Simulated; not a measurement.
System: RbCaH3 (Pm-3m).

The structure is cubic, space group Pm-3m (No. 221). The conventional cell has a = 4.547 Å, b = 4.547 Å, c = 4.547 Å, α = 90.00°, β = 90.00°, γ = 90.00°. Nearest to Rb lie 12 H at 3.22 Å. Ca has 6 H at 2.27 Å nearest. Nearest to H lie 2 Ca at 2.27 Å and 8 H at 3.22 Å and 4 Rb at 3.22 Å. Farther neighbours are not listed.

```
Rb Ca H
1.0
     4.54700    0.00000    0.00000
     0.00000    4.54700    0.00000
     0.00000    0.00000    4.54700
Rb Ca H
1 1 3
Cartesian
  0.0000 0.0000 0.0000
  2.2735 2.2735 2.2735
  0.0000 2.2735 2.2735
  2.2735 0.0000 2.2735
  2.2735 2.2735 0.0000
```

The cell and positions come from the Crystallography Open Database and are kept as given unless a step says otherwise. PAW set soft_2, made with PBE.

Gaps computed with an electronic-structure code without a self-energy: LDA 2.93 eV, PBE 3.28 eV, PBE+SOC 3.27 eV and DDH-PBE0 5.72 eV. The mean ε∞ by PBE perturbation theory is 3.14.

Question: What gap should G0W0 on PBE give (4×4×4 mesh, 603 empty bands, screening to 200 eV, default PAW files)?

About 5.74 eV: on its mesh the run moves the gap from 3.28 eV by +2.46 eV. A band edge moves to another state on the way. Among the scalar-relativistic levels given, DDH-PBE0 is nearest (−0.02 eV). One-shot corrections scale roughly with one over ε∞, here 0.32. Bands and cutoff are finite, so the gap is not at the basis limit. The miss can reach some tenths of an eV and take either sign; the mesh is an error of its own. This is the ideal cubic cell; many perovskites, halides above all, are cubic only on average, and local tilts or off-centring can widen the gap. The many-body steps are scalar-relativistic: spin-orbit coupling is not in them.

Wall times in the study that this comes from, which may hold more runs than are used here (RbCaH3, 5 atoms, cutoff 420 eV), all on 1 × NVIDIA H100 80GB HBM3 (shared by up to 3 runs) with 3 threads of AMD EPYC 7R13 (Zen 3), shared host:

| run | level | k-mesh | empty bands | screening cutoff | frequencies | wall time |
| --- | --- | --- | --- | --- | --- | --- |
| SCF and bands | PBE | 6×6×6 | – | – | – | 9.3 s |
| G0W0 | PBE | 4×4×4 | 603 | 200 eV | contour deformation | 18 s |
| SCF and bands | PBE, spin-orbit | 6×6×6 | – | – | – | 5.3 s |
| dielectric response | PBE | 6×6×6 | – | – | – | 4.5 s |
| SCF and bands | LDA | 6×6×6 | – | – | – | 3.5 s |
| SCF and bands | dielectric-dependent PBE0 | 4×4×4 | – | – | – | 18 s |

[Paths, hosts, dates, memory and timing lines, banners, echoed tables and standing remarks are left out of the program output.]

[Logs are printed without paths, hosts, clocks, repeated set-up lines and the standing remarks that a program may print on its own settings, such as how far it seeks lower states.]

[Runs of the session that timed out or met a known fault of the program may be left out.]

[Cells called generated may have been cut or substituted from an entry of the Crystallography Open Database or the Materials Project.]

[Hosts, paths, dates, database ids (printed as entryN), source tags and the programs' standing remarks are cut or masked in the printed files.]
